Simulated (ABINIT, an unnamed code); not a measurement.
## LiBr (Fm-3m): a worked LO-TO splitting

Aim: work out the LO frequency and the static dielectric constant of LiBr (Fm-3m) from one linear-response run, then check them.

Calculated with ABINIT 10.8.3; DFT LDA, scalar-relativistic, plane waves, PseudoDojo norm-conserving pseudopotentials.

## Step 1: Set-up

Symmetry: Fm-3m, No. 225, cubic system. Conventional cell: a = 5.310 Å, b = 5.310 Å, c = 5.310 Å, α = 90.00°, β = 90.00°, γ = 90.00°. Nearest to Li lie 6 Br at 2.65 Å. Nearest to Br lie 6 Li at 2.65 Å. Farther neighbours and most contacts between anions are not listed.

Coordinates:

```
Li Br
1.0
     0.00000    2.65480    2.65480
     2.65480    0.00000    2.65480
     2.65480    2.65480    0.00000
Li Br
1 1
Direct
  0.00000 0.00000 0.00000
  0.50000 0.50000 0.50000
```

This is the cell after its relaxation at this level of theory, not the database cell from which that began.

## Step 2: What the response run gave

A linear-response run on the relaxed cell, with the response to an electric field; only its zone-centre results are used. Cutoff 33 Ha, k mesh 6×6×6 with shifts.

Numbers of over 12 decimals in the logs are rounded to 6 here.

The program printed:

```text
[banners, grids, parts of the stress and lines that vanish by symmetry left out]
- input  file    -> dfpt_gamma.abi
- output file    -> dfpt_gamma.abo
- root for input  files -> dfpt_gammai
[...]
DATASET    1 : space group Fm -3 m (#225); Bravais cF (face-center cubic)
[...]
nfft =       64000          nkpt =         432
[...]
DATASET    2 : space group Fm -3 m (#225); Bravais cF (face-center cubic)
[...]
nfft =       64000          nkpt =         432
[...]
DATASET    3 : space group Fm -3 m (#225); Bravais cF (face-center cubic)
[...]
mpw =        2303          nfft =       64000          nkpt =         432
[...]
== DATASET  1 ==================================================================
[...]
cutoff_energies: {ecut:  33.0, pawecutdg:  -1.0, }
[...]
- 35.00000   7.00000  180309                  znucl, zion, pspdat
[...]
Perturbation : derivative vs k along direction   1
[...]
-ETOT  1  -12.422015014330     -1.242E+01 6.970E-02 0.000E+00
 ETOT  2  -12.426487611591     -4.473E-03 4.655E-05 0.000E+00
 ETOT  3  -12.426490442571     -2.831E-06 9.340E-08 0.000E+00
 ETOT  4  -12.426490444178     -1.607E-09 1.784E-10 0.000E+00
 ETOT  5  -12.426490444180     -1.805E-12 6.010E-13 0.000E+00
[...]
At SCF step    8   max residual=  9.98E-21 < tolwfr=  1.00E-20 =>converged.
[...]
Perturbation : derivative vs k along direction   2
[...]
-ETOT  1  -12.422015014147     -1.242E+01 6.970E-02 0.000E+00
[...]
At SCF step    8   max residual=  9.98E-21 < tolwfr=  1.00E-20 =>converged.
[...]
Perturbation : derivative vs k along direction   3
[...]
-ETOT  1  -12.422015013963     -1.242E+01 6.970E-02 0.000E+00
[...]
At SCF step    8   max residual=  9.98E-21 < tolwfr=  1.00E-20 =>converged.
[...]
1        1       1.6240353455    0.0000000000
     1        2       0.8120176727    0.0000000000
     1        3       0.8120176727    0.0000000000
     2        1       0.8120176727    0.0000000000
     2        2       1.6240353455   -0.0000000000
     2        3       0.8120176727   -0.0000000000
     3        1       0.8120176727    0.0000000000
     3        2       0.8120176727   -0.0000000000
     3        3       1.6240353455    0.0000000000
[...]
== DATASET  2 ==================================================================
[...]
cutoff_energies: {ecut:  33.0, pawecutdg:  -1.0, }
[...]
Perturbation : displacement of atom   1   along direction   1
[...]
1    4   1    4         3.6919793966        -0.0000000000
   1    4   2    4        -0.0000000000        -0.0000000000
   1    4   3    4        -0.0000000000        -0.0000000000
   2    4   1    4        -0.0000000000        -0.0000000000
   2    4   2    4         3.6919793966        -0.0000000000
   2    4   3    4        -0.0000000000        -0.0000000000
   3    4   1    4        -0.0000000000        -0.0000000000
   3    4   2    4        -0.0000000000        -0.0000000000
   3    4   3    4         3.6919793966        -0.0000000000
  Effective charges, in cartesian coordinates,
[...]
1    1   1    4         1.2141697813         0.0000000000
   2    1   1    4         0.0000000000         0.0000000000
   3    1   1    4        -0.0000000000         0.0000000000
   1    2   1    4        -1.2136301828         0.0000000000
   2    2   1    4        -0.0000000000         0.0000000000
[...]
Effective charges, in cartesian coordinates,
[...]
2    4   1    2        -0.0000000000         0.0000000000
   3    4   1    2         0.0000000000         0.0000000000
   1    4   2    2        -0.0000000000         0.0000000000
   2    4   2    2        -1.2136302001         0.0000000000
   3    4   2    2         0.0000000000         0.0000000000
   1    4   3    2         0.0000000000         0.0000000000
   2    4   3    2         0.0000000000         0.0000000000
   3    4   3    2        -1.2136302001         0.0000000000
  Phonon wavevector (reduced coordinates) :  0.00000  0.00000  0.00000
 Phonon energies in Hartree :
[...]
Phonon frequencies in cm-1    :
-  1.334187E-01  1.334190E-01  1.334200E-01  1.963204E+02  1.963204E+02
-  1.963204E+02
  Phonon at Gamma, with non-analyticity in the
[...]
Phonon energies in Hartree :
[...]
Phonon frequencies in cm-1    :
-  1.334187E-01  1.334190E-01  1.348247E-01  1.963204E+02  1.963204E+02
-  3.474921E+02
  Phonon at Gamma, with non-analyticity in the
[...]
Phonon energies in Hartree :
[...]
Phonon frequencies in cm-1    :
-  1.334187E-01  1.334200E-01  1.348237E-01  1.963204E+02  1.963204E+02
-  3.474921E+02
  Phonon at Gamma, with non-analyticity in the
[...]
Phonon energies in Hartree :
[...]
Phonon frequencies in cm-1    :
-  1.334190E-01  1.334200E-01  1.348234E-01  1.963204E+02  1.963204E+02
-  3.474921E+02
[...]
== DATASET  3 ==================================================================
[...]
cutoff_energies: {ecut:  33.0, pawecutdg:  -1.0, }
[...]
1          1       -0.000000000       -0.000000000       -0.000000000
[...]
1          2       -0.000000000       -0.000000000       -0.000000000
[...]
1          3       -0.000000000       -0.000000000       -0.000000000
[...]
2          1       -0.000000000       -0.000000000       -0.000000000
[...]
2          2       -0.000000000       -0.000000000       -0.000000000
[...]
2          3       -0.000000000       -0.000000000       -0.000000000
[...]
strten2     0.0000000000E+00  0.0000000000E+00  0.0000000000E+00
           strten3     0.0000000000E+00  0.0000000000E+00  0.0000000000E+00
================================================================================
```

```tsv
quantity	value
cell volume Ω (Å³)	37.422
mass of Li (u)	6.940
mass of Br (u)	79.904
Born charge of Li, raw (e)	1.214
Born charge of Br, raw (e)	-1.214
ε∞	3.692
ω(TO) after the sum rule (cm⁻¹)	196.3
```

## Step 3: The calculation

The charges must sum to zero over the cell; taking off their mean, 0.000 e, leaves Z* = 1.214 e on Li. In the polar mode Li moves against Br, so the reduced mass is μ = 6.94 × 79.90 / 86.84 = 6.385 u.

A longitudinal wave builds up a field that adds to the restoring force: ω(LO)² = ω(TO)² + 4π Z*² / (μ Ω ε∞), in Hartree atomic units. With μ = 11640 electron masses and Ω = 252.54 bohr³ the second term is 1.7063e-06 Ha², or 82189 cm⁻² (1 Ha = 219474.6 cm⁻¹).

So ω(LO) = √(38542 + 82189) = 347.5 cm⁻¹, and by the Lyddane-Sachs-Teller relation ε₀ = ε∞ (ω(LO)/ω(TO))² = 11.57.

## Step 4: Check against the program

The analysis program adds the same non-analytic term to the full matrix.

The program printed:

```text
[banners, grids, parts of the stress and lines that vanish by symmetry left out]
-outvars_anaddb: echo values of input variables ----------------------

 Flags :
[...]
Dielectric Tensor and Effective Charges
[...]
Effective charge tensors after
[...]
1          1       -0.000000000       -0.000000000       -0.000000000
[...]
1          2       -0.000000000       -0.000000000       -0.000000000
[...]
1          3       -0.000000000       -0.000000000       -0.000000000
[...]
2          1       -0.000000000       -0.000000000       -0.000000000
[...]
2          2       -0.000000000       -0.000000000       -0.000000000
[...]
2          3       -0.000000000       -0.000000000       -0.000000000
[...]
Phonon wavevector (reduced coordinates) :  0.00000  0.00000  0.00000
 Phonon energies in Hartree :
[...]
Phonon energies in meV     :
-  0.000000E+00  0.000000E+00  0.000000E+00  2.434059E+01  2.434059E+01
-  2.434059E+01
 Phonon frequencies in cm-1    :
-  0.000000E+00  0.000000E+00  0.000000E+00  1.963201E+02  1.963201E+02
-  1.963201E+02
 Phonon frequencies in Thz     :
-  0.000000E+00  0.000000E+00  0.000000E+00  5.885527E+00  5.885527E+00
-  5.885527E+00
 Phonon energies in Kelvin  :
-  0.000000E+00  0.000000E+00  0.000000E+00  2.824608E+02  2.824608E+02
-  2.824608E+02
[...]
-  1  0.00000000E+00  0.00000000E+00 -2.51332131E-03
-     0.00000000E+00  0.00000000E+00  0.00000000E+00
-  2  0.00000000E+00  0.00000000E+00 -2.51331833E-03
-     0.00000000E+00  0.00000000E+00  0.00000000E+00
[...]
-  1  0.00000000E+00  2.51332131E-03  0.00000000E+00
-     0.00000000E+00  0.00000000E+00  0.00000000E+00
-  2  0.00000000E+00  2.51331833E-03  0.00000000E+00
-     0.00000000E+00  0.00000000E+00  0.00000000E+00
[...]
-  1  2.51332131E-03  0.00000000E+00  0.00000000E+00
-     0.00000000E+00  0.00000000E+00  0.00000000E+00
-  2  2.51331833E-03  0.00000000E+00  0.00000000E+00
-     0.00000000E+00  0.00000000E+00  0.00000000E+00
[...]
-  1  4.07734872E-07 -1.13291853E-06 -8.52748044E-03
-     0.00000000E+00  0.00000000E+00  0.00000000E+00
-  2  0.00000000E+00  0.00000000E+00  7.40755307E-04
-     0.00000000E+00  0.00000000E+00  0.00000000E+00
[...]
-  1  1.13223642E-07  8.52748045E-03 -1.13291312E-06
-     0.00000000E+00  0.00000000E+00  0.00000000E+00
-  2  0.00000000E+00 -7.40755308E-04  0.00000000E+00
-     0.00000000E+00  0.00000000E+00  0.00000000E+00
[...]
-  1  8.52748051E-03 -1.13169471E-07  4.07749911E-07
-     0.00000000E+00  0.00000000E+00  0.00000000E+00
-  2 -7.40755314E-04  0.00000000E+00  0.00000000E+00
[...]
-  4.307802E+01
 Phonon frequencies in cm-1    :
-  0.000000E+00  0.000000E+00  0.000000E+00  1.963201E+02  1.963201E+02
-  3.474477E+02
 Phonon frequencies in Thz     :
-  0.000000E+00  0.000000E+00  0.000000E+00  5.885527E+00  5.885527E+00
-  1.041622E+01
 Phonon energies in Kelvin  :
-  0.000000E+00  0.000000E+00  0.000000E+00  2.824608E+02  2.824608E+02
-  4.998997E+02
[...]
-  1  0.00000000E+00  0.00000000E+00 -2.51332131E-03
[...]
-  2  0.00000000E+00  0.00000000E+00 -2.51331833E-03
[...]
Phonon at Gamma, with non-analyticity in the
[...]
Phonon energies in Hartree :
[...]
Phonon energies in meV     :
-  0.000000E+00  0.000000E+00  0.000000E+00  2.434059E+01  2.434059E+01
-  4.307802E+01
 Phonon frequencies in cm-1    :
-  0.000000E+00  0.000000E+00  0.000000E+00  1.963201E+02  1.963201E+02
-  3.474477E+02
 Phonon frequencies in Thz     :
-  0.000000E+00  0.000000E+00  0.000000E+00  5.885527E+00  5.885527E+00
-  1.041622E+01
 Phonon energies in Kelvin  :
-  0.000000E+00  0.000000E+00  0.000000E+00  2.824608E+02  2.824608E+02
-  4.998997E+02
[...]
Phonon at Gamma, with non-analyticity in the
[...]
Phonon energies in Hartree :
[...]
Phonon energies in meV     :
-  0.000000E+00  0.000000E+00  0.000000E+00  2.434059E+01  2.434059E+01
-  4.307802E+01
 Phonon frequencies in cm-1    :
-  0.000000E+00  0.000000E+00  0.000000E+00  1.963201E+02  1.963201E+02
-  3.474477E+02
 Phonon frequencies in Thz     :
-  0.000000E+00  0.000000E+00  0.000000E+00  5.885527E+00  5.885527E+00
-  1.041622E+01
 Phonon energies in Kelvin  :
-  0.000000E+00  0.000000E+00  0.000000E+00  2.824608E+02  2.824608E+02
-  4.998997E+02
[...]
-  1  8.78688907E-06 -2.51317313E-03 -2.57769577E-05
[...]
-  2  8.78619647E-06 -2.51317083E-03 -2.57776092E-05
[...]
-  1  2.51329716E-03  8.71941741E-06  6.49742189E-06
[...]
-  2  2.51329485E-03  8.72008877E-06  6.49809588E-06
[...]
-  1  1.09802818E-03  5.40537191E-03 -6.50340009E-03
[...]
-  2 -9.53822418E-05 -4.69547595E-04  5.64929837E-04
[...]
-  1  6.87553272E-03 -4.38868666E-03 -2.48684606E-03
[...]
-  2 -5.97255823E-04  3.81231356E-04  2.16024467E-04
[...]
-         0.000000000       0.000000000       0.000000000
-         0.000000000       0.000000000       0.000000000
[...]
-         0.000000000       0.000000000       0.000000000
-         0.000000000       0.000000000       0.000000000
-         0.000000000       0.000000000       0.000000000
[...]
-         0.000000000       0.000000000       0.000000000
-         0.000000000       0.000000000       0.000000000
-         0.000000000       0.000000000       0.000000000
[...]
Direction                     Dielectric constant
[...]
0.00000   0.00000   1.00000     11.56401863
   1.00000   1.00000   1.00000     11.56401863
-
```

```tsv
quantity	by hand	program
ω(LO) (cm⁻¹)	347.5	347.4
ε₀	11.57	11.56
```

## Step 5: Outcome

| Property | Result |
| --- | --- |
| TO mode | 196.3 cm⁻¹ |
| LO mode | 347.4 cm⁻¹ |
| static dielectric constant | 11.56 |

In words: The LO mode of LiBr (Fm-3m) lies at 347 cm⁻¹, 151 cm⁻¹ above the TO mode; the formula meets the program within 0.1 cm⁻¹, as it must for a cubic crystal with one polar mode. ω(LO)² − ω(TO)² goes with Z*²/ε∞: an error of 5 % in ε∞ would move the LO mode by 5.7 cm⁻¹, and semilocal functionals tend to overestimate ε∞. These are harmonic values at zero temperature, at the volume of this functional, for the structure held cubic; stability elsewhere in the zone is no part of this calculation.

Measured cost of this study's runs, whether or not they are used above (ABINIT, LDA, LiBr, 2 atoms, k-mesh 6×6×6, cutoff 33 Ha), on shared hosts:

| run | hardware | wall time |
| --- | --- | --- |
| single point | 2 MPI ranks of Intel Xeon at 2.70GHz | 9.1 s |
| zone-centre linear response | 2 MPI ranks of Intel Xeon at 2.70GHz | 10 min |
| zone-centre analysis | 1 thread of Intel Xeon at 2.70GHz | 1.5 s |

Each time is that of one step. Some steps read the files of earlier runs, which need not all be listed here.

[Host names and launcher messages were left out of these logs when they were recorded.]

[Logs are printed without paths, hosts, clocks, repeated set-up lines and the standing remarks that a program may print on its own settings, such as how far it seeks lower states.]

[Hosts, paths, dates, database ids (printed as entryN), source tags and the programs' standing remarks are cut or masked in the printed files.]
